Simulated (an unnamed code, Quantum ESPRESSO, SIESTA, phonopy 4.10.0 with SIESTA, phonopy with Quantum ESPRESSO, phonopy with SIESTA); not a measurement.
# GaSb (F-43m): what a setting does to phonons from forces, part 2 of 2

Aim: how the phonons of GaSb (F-43m) from displaced cells move with one setting.

Quantum ESPRESSO 7.5; DFT LDA, plane waves, GBRV ultrasoft pseudopotentials (first level; the others are named where they enter).

So far, highest optical zone-centre mode (no LO-TO term) (cm⁻¹): step 5 (from forces to phonons, Quantum ESPRESSO LDA (own cell)) 225; step 7 (from forces to phonons, cutoff 600 Ry) 233.

The database entry behind the starting cell differs from later determinations by our own check (about 0.4 % long), so it need not match the best structure at ambient conditions.

## (10) From forces to phonons, cutoff 80 Ry

Level of this step: DFT LDA, numerical atomic orbitals (TZP), PseudoDojo norm-conserving pseudopotentials converted to PSML (phonopy 4.10.0 with SIESTA).

The input, phonons.py:

```python
import numpy as np
import phonopy

ph = phonopy.load('phonopy_disp.yaml', produce_fc=False, is_nac=False)
f = np.load('forces.npy')
ph.forces = f - f.mean(axis=1, keepdims=True)
ph.produce_force_constants()
ph.symmetrize_force_constants()
ph.run_qpoints([[0, 0, 0]])
print('THz', np.round(ph.qpoints.frequencies[0], 3))
ph.set_irreps([0, 0, 0], degeneracy_tolerance=0.05)
ph.show_irreps()
```

Command:

```bash
python phonons.py
```

Output:

```text
THz [-0.    -0.     0.     8.612  8.612  8.612]

-------------------------------
  Irreducible representations
-------------------------------
q-point: [0. 0. 0.]
Point group: -43m
Point group at q-point: -43m

Original rotation matrices:

     1         2         3         4         5         6
 --------  --------  --------  --------  --------  --------
  1  0  0   0  1  0   0  0  1  -1 -1 -1  -1 -1 -1   1  0  0
  0  1  0   0  0  1  -1 -1 -1   1  0  0   0  0  1  -1 -1 -1
  0  0  1  -1 -1 -1   1  0  0   0  1  0   0  1  0   0  0  1

     7         8         9        10        11        12
 --------  --------  --------  --------  --------  --------
[...]
13        14        15        16        17        18
 --------  --------  --------  --------  --------  --------
[...]
19        20        21        22        23        24
[...]
Transformation matrix:

 0.000  0.500  0.500
-0.500 -0.500  0.000
 0.500  0.000  0.500

Rotation matrices after transformation matrix:

     E        S4        C2        S4        C2        sgd
[...]
C2        sgd       C3        sgd       C3        S4
[...]
C3        sgd       C3        S4        C3        S4
 --------  --------  --------  --------  --------  --------
[...]
C3        sgd       C3        sgd       C3        S4
 --------  --------  --------  --------  --------  --------
[...]
0  0  1   0  0 -1   0  0 -1   0  0  1   0  0 -1   0  0  1
 -1  0  0   0 -1  0   1  0  0   0  1  0  -1  0  0   0 -1  0

Character table:

  1 (  -0.000): T2
    ( 3,   0.0) ( 1, 180.0) ( 1, 180.0) ( 1, 180.0) ( 1, 180.0) ( 1,   0.0)
    ( 1, 180.0) ( 1,   0.0) ( 0,   0.0) ( 1,   0.0) ( 0,   0.0) ( 1, 180.0)
    ( 0,   0.0) ( 1,   0.0) ( 0,   0.0) ( 1, 180.0) ( 0,   0.0) ( 1, 180.0)
[...]
4 (   8.612): T2
[...]
( 0,   0.0) ( 1,   0.0) ( 0,   0.0) ( 1, 180.0) ( 0,   0.0) ( 1, 180.0)
    ( 0,   0.0) ( 1,   0.0) ( 0,   0.0) ( 1,   0.0) ( 0,   0.0) ( 1, 180.0)
```

The highest optical mode goes from 225 cm⁻¹ in the first run to 287 cm⁻¹ in the same cell.

## (11) The two compared: Quantum ESPRESSO LDA GBRV ultrasoft 45 (own cell) and SIESTA LDA TZP, grid 80 Ry

Worked out from the results:

| Item | Value |
| --- | --- |
| root-mean-square difference | 62.25 cm⁻¹ |
| largest difference | 62.25 cm⁻¹ |

Optical modes, paired by symmetry label. Frequencies side by side, by row:

```
q (reciprocal lattice)  mode  Quantum ESPRESSO LDA GBRV ultrasoft 45 (own cell) (cm⁻¹)  SIESTA LDA TZP, grid 80 Ry (cm⁻¹)
                 0 0 0     4                                                       225                              287.3
                 0 0 0     5                                                       225                              287.3
                 0 0 0     6                                                       225                              287.3
```

The largest difference on the solved modes is 62.2 cm⁻¹, 28 % of the first level's highest frequency, on a mode that goes from 225 to 287 cm⁻¹.

## (12) Forces on displaced atoms, cutoff 150 Ry

The input, forces.py:

```python
import os
import numpy as np
from ase.io import read, write
from ase.units import Rydberg
from ase.calculators.siesta import Siesta
from ase.calculators.siesta.parameters import Species
from glob import glob

def calculator(label):
    return Siesta(label='siesta', directory=label, command='mpirun -n 4 siesta < PREFIX.fdf > PREFIX.out', xc='PW92', basis_set='TZP',
                  energy_shift=0.002 * Rydberg, mesh_cutoff=150 * Rydberg, spin='non-polarized', pseudo_path=os.path.abspath('pseudo'), symlink_pseudos=True,
                  species=[Species(symbol=e, basis_set='TZP', pseudopotential=e + '.psml') for e in ['Ga', 'Sb']],
                  fdf_arguments={'kgrid.MonkhorstPack': ['12 0 0 0.0', '0 12 0 0.0', '0 0 12 0.0'], 'SCF.DM.Tolerance': 1e-6, 'MaxSCFIterations': 200, 'SCF.MustConverge': True,
                                 'ElectronicTemperature': '0.1 eV', 'SCF.Mixer.Weight': 0.2, 'SCF.Mixer.History': 8, 'Diag.ParallelOverK': True})

forces = []
for name in sorted(glob('POSCAR-*')):
    atoms = read(name, format='vasp')
    atoms.calc = calculator(name.replace('POSCAR', 'disp'))
    forces.append(atoms.get_forces())
    print(name, 'energy', round(atoms.get_potential_energy(), 6), 'eV  largest force', round(float(abs(forces[-1]).max()), 5), 'eV/A', flush=True)
np.save('forces.npy', np.array(forces))
```

The input, POSCAR:

```
Ga Sb
 1.0000000000000000
     0.0000000000000000    3.0241439000000021    3.0241439000000012
     3.0241439000000008    0.0000000000000000    3.0241439000000008
     3.0241439000000008    3.0241439000000012    0.0000000000000000
 Ga  Sb 
   1   1
Direct
  0.0000000000000000  0.0000000000000000 -0.0000000000000000
  0.2500000000000000  0.2500000000000000  0.2500000000000000
```

The input, displace.py:

```python
import phonopy
from phonopy.interface.calculator import read_crystal_structure, write_supercells_with_displacements

cell, info = read_crystal_structure('POSCAR', interface_mode='vasp')
ph = phonopy.Phonopy(cell, supercell_matrix=[1, 1, 1], primitive_matrix='P')
ph.generate_displacements(distance=0.02)
write_supercells_with_displacements('vasp', ph.supercell, ph.supercells_with_displacements)
ph.save('phonopy_disp.yaml')
print(len(ph.supercells_with_displacements), 'displaced supercells of', len(ph.supercell), 'atoms')
```

Command:

```bash
python displace.py
python forces.py
```

Output:

```text
POSCAR-001 energy -4546.754059 eV  largest force 0.12526 eV/A
POSCAR-002 energy -4546.75402 eV  largest force 0.1266 eV/A
```

The largest force component is 0.13 eV/Å.

## (13) From forces to phonons, cutoff 150 Ry

phonons.py is that of step 10.

Command:

```bash
python phonons.py
```

Output:

```text
THz [-0.    -0.     0.     6.997  6.997  6.997]

-------------------------------
  Irreducible representations
-------------------------------
q-point: [0. 0. 0.]
Point group: -43m
Point group at q-point: -43m

Original rotation matrices:

     1         2         3         4         5         6
 --------  --------  --------  --------  --------  --------
  1  0  0   0  1  0   0  0  1  -1 -1 -1  -1 -1 -1   1  0  0
  0  1  0   0  0  1  -1 -1 -1   1  0  0   0  0  1  -1 -1 -1
  0  0  1  -1 -1 -1   1  0  0   0  1  0   0  1  0   0  0  1

     7         8         9        10        11        12
 --------  --------  --------  --------  --------  --------
[...]
13        14        15        16        17        18
 --------  --------  --------  --------  --------  --------
[...]
19        20        21        22        23        24
[...]
Transformation matrix:

 0.000  0.500  0.500
-0.500 -0.500  0.000
 0.500  0.000  0.500

Rotation matrices after transformation matrix:

     E        S4        C2        S4        C2        sgd
[...]
C2        sgd       C3        sgd       C3        S4
[...]
C3        sgd       C3        S4        C3        S4
 --------  --------  --------  --------  --------  --------
[...]
C3        sgd       C3        sgd       C3        S4
 --------  --------  --------  --------  --------  --------
[...]
0  0  1   0  0 -1   0  0 -1   0  0  1   0  0 -1   0  0  1
 -1  0  0   0 -1  0   1  0  0   0  1  0  -1  0  0   0 -1  0

Character table:

  1 (  -0.000): T2
    ( 3,   0.0) ( 1, 180.0) ( 1, 180.0) ( 1, 180.0) ( 1, 180.0) ( 1,   0.0)
    ( 1, 180.0) ( 1,   0.0) ( 0,   0.0) ( 1,   0.0) ( 0,   0.0) ( 1, 180.0)
    ( 0,   0.0) ( 1,   0.0) ( 0,   0.0) ( 1, 180.0) ( 0,   0.0) ( 1, 180.0)
[...]
4 (   6.997): T2
[...]
( 0,   0.0) ( 1,   0.0) ( 0,   0.0) ( 1, 180.0) ( 0,   0.0) ( 1, 180.0)
    ( 0,   0.0) ( 1,   0.0) ( 0,   0.0) ( 1,   0.0) ( 0,   0.0) ( 1, 180.0)
```

The highest optical mode goes from 225 cm⁻¹ in the first run to 233 cm⁻¹ in the same cell.

## (14) The two compared: Quantum ESPRESSO LDA GBRV ultrasoft 45 (own cell) and SIESTA LDA TZP, grid 150 Ry

Worked out from the results:

```
root-mean-square difference : 8.37 cm⁻¹
largest difference          : 8.37 cm⁻¹
```

Optical modes, paired by symmetry label. Frequencies side by side, by row:

```
q (reciprocal lattice)  mode  Quantum ESPRESSO LDA GBRV ultrasoft 45 (own cell) (cm⁻¹)  SIESTA LDA TZP, grid 150 Ry (cm⁻¹)
                 0 0 0     4                                                       225                               233.4
                 0 0 0     5                                                       225                               233.4
                 0 0 0     6                                                       225                               233.4
```

The largest difference on the solved modes is 8.4 cm⁻¹, 3.7 % of the first level's highest frequency, on a mode that goes from 225 to 233 cm⁻¹.

## (15) Forces on displaced atoms, cutoff 250 Ry

Edit forces.py of step 12 so:

```diff
@@ -10,3 +10,3 @@
     return Siesta(label='siesta', directory=label, command='mpirun -n 4 siesta < PREFIX.fdf > PREFIX.out', xc='PW92', basis_set='TZP',
-                  energy_shift=0.002 * Rydberg, mesh_cutoff=150 * Rydberg, spin='non-polarized', pseudo_path=os.path.abspath('pseudo'), symlink_pseudos=True,
+                  energy_shift=0.002 * Rydberg, mesh_cutoff=250 * Rydberg, spin='non-polarized', pseudo_path=os.path.abspath('pseudo'), symlink_pseudos=True,
                   species=[Species(symbol=e, basis_set='TZP', pseudopotential=e + '.psml') for e in ['Ga', 'Sb']],
```

POSCAR is that of step 12.

displace.py is that of step 12.

Command:

```bash
python displace.py
python forces.py
```

Output:

```text
POSCAR-001 energy -4546.753962 eV  largest force 0.12586 eV/A
POSCAR-002 energy -4546.753958 eV  largest force 0.12579 eV/A
```

The largest force component is 0.13 eV/Å.

## (16) Force constants by phonopy, cutoff 250 Ry

phonons.py is that of step 13.

Command:

```bash
python phonons.py
```

Output:

```text
THz [-0.    -0.     0.     6.997  6.997  6.997]

-------------------------------
  Irreducible representations
-------------------------------
q-point: [0. 0. 0.]
Point group: -43m
Point group at q-point: -43m

Original rotation matrices:

     1         2         3         4         5         6
 --------  --------  --------  --------  --------  --------
  1  0  0   0  1  0   0  0  1  -1 -1 -1  -1 -1 -1   1  0  0
  0  1  0   0  0  1  -1 -1 -1   1  0  0   0  0  1  -1 -1 -1
  0  0  1  -1 -1 -1   1  0  0   0  1  0   0  1  0   0  0  1

     7         8         9        10        11        12
 --------  --------  --------  --------  --------  --------
[...]
13        14        15        16        17        18
 --------  --------  --------  --------  --------  --------
[...]
19        20        21        22        23        24
[...]
Transformation matrix:

 0.000  0.500  0.500
-0.500 -0.500  0.000
 0.500  0.000  0.500

Rotation matrices after transformation matrix:

     E        S4        C2        S4        C2        sgd
[...]
C2        sgd       C3        sgd       C3        S4
[...]
C3        sgd       C3        S4        C3        S4
 --------  --------  --------  --------  --------  --------
[...]
C3        sgd       C3        sgd       C3        S4
 --------  --------  --------  --------  --------  --------
[...]
0  0  1   0  0 -1   0  0 -1   0  0  1   0  0 -1   0  0  1
 -1  0  0   0 -1  0   1  0  0   0  1  0  -1  0  0   0 -1  0

Character table:

  1 (  -0.000): T2
    ( 3,   0.0) ( 1, 180.0) ( 1, 180.0) ( 1, 180.0) ( 1, 180.0) ( 1,   0.0)
    ( 1, 180.0) ( 1,   0.0) ( 0,   0.0) ( 1,   0.0) ( 0,   0.0) ( 1, 180.0)
    ( 0,   0.0) ( 1,   0.0) ( 0,   0.0) ( 1, 180.0) ( 0,   0.0) ( 1, 180.0)
[...]
4 (   6.997): T2
[...]
( 0,   0.0) ( 1,   0.0) ( 0,   0.0) ( 1, 180.0) ( 0,   0.0) ( 1, 180.0)
    ( 0,   0.0) ( 1,   0.0) ( 0,   0.0) ( 1,   0.0) ( 0,   0.0) ( 1, 180.0)
```

The highest optical mode goes from 225 cm⁻¹ in the first run to 233 cm⁻¹ in the same cell.

## (17) The two compared: Quantum ESPRESSO LDA GBRV ultrasoft 45 (own cell) and SIESTA LDA TZP, grid 250 Ry

Worked out from the results:

```yaml
root_mean_square_difference: 8.39 cm⁻¹
largest_difference: 8.39 cm⁻¹
```

Optical modes, paired by symmetry label. Frequencies side by side, by row:

```
q (reciprocal lattice)  mode  Quantum ESPRESSO LDA GBRV ultrasoft 45 (own cell) (cm⁻¹)  SIESTA LDA TZP, grid 250 Ry (cm⁻¹)
                 0 0 0     4                                                       225                               233.4
                 0 0 0     5                                                       225                               233.4
                 0 0 0     6                                                       225                               233.4
```

The largest difference on the solved modes is 8.4 cm⁻¹, 3.7 % of the first level's highest frequency, on a mode that goes from 225 to 233 cm⁻¹.

## (18) Displaced cells, cutoff 400 Ry

Edit forces.py of step 15 so:

```diff
@@ -10,3 +10,3 @@
     return Siesta(label='siesta', directory=label, command='mpirun -n 4 siesta < PREFIX.fdf > PREFIX.out', xc='PW92', basis_set='TZP',
-                  energy_shift=0.002 * Rydberg, mesh_cutoff=250 * Rydberg, spin='non-polarized', pseudo_path=os.path.abspath('pseudo'), symlink_pseudos=True,
+                  energy_shift=0.002 * Rydberg, mesh_cutoff=400 * Rydberg, spin='non-polarized', pseudo_path=os.path.abspath('pseudo'), symlink_pseudos=True,
                   species=[Species(symbol=e, basis_set='TZP', pseudopotential=e + '.psml') for e in ['Ga', 'Sb']],
```

POSCAR is that of step 15.

displace.py is that of step 15.

Command:

```bash
python displace.py
python forces.py
```

Output:

```text
POSCAR-001 energy -4546.753952 eV  largest force 0.1256 eV/A
POSCAR-002 energy -4546.753954 eV  largest force 0.12531 eV/A
```

The largest force component is 0.13 eV/Å.

## (19) From forces to phonons, cutoff 400 Ry

phonons.py is that of step 16.

Command:

```bash
python phonons.py
```

Output:

```text
THz [-0.   -0.    0.    6.99  6.99  6.99]

-------------------------------
  Irreducible representations
-------------------------------
q-point: [0. 0. 0.]
Point group: -43m
Point group at q-point: -43m

Original rotation matrices:

     1         2         3         4         5         6
 --------  --------  --------  --------  --------  --------
  1  0  0   0  1  0   0  0  1  -1 -1 -1  -1 -1 -1   1  0  0
  0  1  0   0  0  1  -1 -1 -1   1  0  0   0  0  1  -1 -1 -1
  0  0  1  -1 -1 -1   1  0  0   0  1  0   0  1  0   0  0  1

     7         8         9        10        11        12
 --------  --------  --------  --------  --------  --------
[...]
13        14        15        16        17        18
 --------  --------  --------  --------  --------  --------
[...]
19        20        21        22        23        24
[...]
Transformation matrix:

 0.000  0.500  0.500
-0.500 -0.500  0.000
 0.500  0.000  0.500

Rotation matrices after transformation matrix:

     E        S4        C2        S4        C2        sgd
[...]
C2        sgd       C3        sgd       C3        S4
[...]
C3        sgd       C3        S4        C3        S4
 --------  --------  --------  --------  --------  --------
[...]
C3        sgd       C3        sgd       C3        S4
 --------  --------  --------  --------  --------  --------
[...]
0  0  1   0  0 -1   0  0 -1   0  0  1   0  0 -1   0  0  1
 -1  0  0   0 -1  0   1  0  0   0  1  0  -1  0  0   0 -1  0

Character table:

  1 (  -0.000): T2
    ( 3,   0.0) ( 1, 180.0) ( 1, 180.0) ( 1, 180.0) ( 1, 180.0) ( 1,   0.0)
    ( 1, 180.0) ( 1,   0.0) ( 0,   0.0) ( 1,   0.0) ( 0,   0.0) ( 1, 180.0)
    ( 0,   0.0) ( 1,   0.0) ( 0,   0.0) ( 1, 180.0) ( 0,   0.0) ( 1, 180.0)
[...]
4 (   6.990): T2
[...]
( 0,   0.0) ( 1,   0.0) ( 0,   0.0) ( 1, 180.0) ( 0,   0.0) ( 1, 180.0)
    ( 0,   0.0) ( 1,   0.0) ( 0,   0.0) ( 1,   0.0) ( 0,   0.0) ( 1, 180.0)
```

The highest optical mode goes from 225 cm⁻¹ in the first run to 233 cm⁻¹ in the same cell.

## (20) The two compared: Quantum ESPRESSO LDA GBRV ultrasoft 45 (own cell) and SIESTA LDA TZP, grid 400 Ry

Worked out from the results:

```
root-mean-square difference : 8.16 cm⁻¹
largest difference          : 8.16 cm⁻¹
```

Optical modes, paired by symmetry label. Frequencies side by side, by row:

```
q (reciprocal lattice)  mode  Quantum ESPRESSO LDA GBRV ultrasoft 45 (own cell) (cm⁻¹)  SIESTA LDA TZP, grid 400 Ry (cm⁻¹)
                 0 0 0     4                                                       225                               233.2
                 0 0 0     5                                                       225                               233.2
                 0 0 0     6                                                       225                               233.2
```

The largest difference on the solved modes is 8.2 cm⁻¹, 3.6 % of the first level's highest frequency, on a mode that goes from 225 to 233 cm⁻¹.

## (21) All levels side by side

Results are set side by side.

Optical modes at the zone centre, no LO-TO term. Levels:

```
                                            level  volume (Å³/atom)  highest (cm⁻¹)  median (cm⁻¹)  lowest optical (cm⁻¹)  imaginary modes
Quantum ESPRESSO LDA GBRV ultrasoft 45 (own cell)             27.66             225            225                    225                0
                      SIESTA LDA TZP, grid 600 Ry             27.66           233.1          233.1                  233.1                0
                       SIESTA LDA TZP, grid 80 Ry             27.66           287.3          287.3                  287.3                0
                      SIESTA LDA TZP, grid 150 Ry             27.66           233.4          233.4                  233.4                0
                      SIESTA LDA TZP, grid 250 Ry             27.66           233.4          233.4                  233.4                0
                      SIESTA LDA TZP, grid 400 Ry             27.66           233.2          233.2                  233.2                0
```

The highest mode spans 225.0 to 287.3 cm⁻¹ over the rows.

## (22) Summary of results

```
space group after relaxation                                                       : F-43m
highest and lowest optical mode, Quantum ESPRESSO LDA GBRV ultrasoft 45 (own cell) : 225 and 225 cm⁻¹
highest and lowest optical mode, SIESTA LDA TZP, grid 600 Ry                       : 233 and 233 cm⁻¹
highest and lowest optical mode, SIESTA LDA TZP, grid 80 Ry                        : 287 and 287 cm⁻¹
highest and lowest optical mode, SIESTA LDA TZP, grid 150 Ry                       : 233 and 233 cm⁻¹
highest and lowest optical mode, SIESTA LDA TZP, grid 250 Ry                       : 233 and 233 cm⁻¹
highest and lowest optical mode, SIESTA LDA TZP, grid 400 Ry                       : 233 and 233 cm⁻¹
highest optical zone-centre mode (no LO-TO term) (first level)                     : 225.0 cm⁻¹
```

**Reading.** Beside grid 600 Ry, grid 150 Ry, grid 250 Ry and grid 400 Ry hold all modes within the tolerance of 2 cm⁻¹, while grid 80 Ry moves one by 54.2 cm⁻¹. Against the plane-wave reference grid 600 Ry misses by 3.6 % of its highest frequency (root mean square), an offset that the series doesn't resolve (program, basis, potentials). With Quantum ESPRESSO LDA the optical modes of GaSb at the zone centre lie at 225 cm⁻¹, so it is stable at Γ. No row of the table has an imaginary mode at the zone centre; other wavevectors were not solved. All members share one cell. These are harmonic frequencies at zero temperature: anharmonic shifts and linewidths and thermal expansion are left out. Spin-orbit coupling is left out, which can matter for the heavy elements here. The functional closes or nearly closes the gap here, so the crystal was run with smearing as for a metal, whatever it is in nature. The unnamed code's run uses PAW files made for PBE under another functional. The electrons are smeared by 0.1 eV in the forces, which acts like an electron temperature; in a metal or semimetal, modes can move by several per cent with it and with the k mesh.

[Host names and launcher messages were left out of these logs when they were recorded.]

[Logs are printed without paths, hosts, clocks, repeated set-up lines and the standing remarks that a program may print on its own settings, such as how far it seeks lower states.]

[Hosts, paths, dates, database ids (printed as entryN), source tags and the programs' standing remarks are cut or masked in the printed files.]
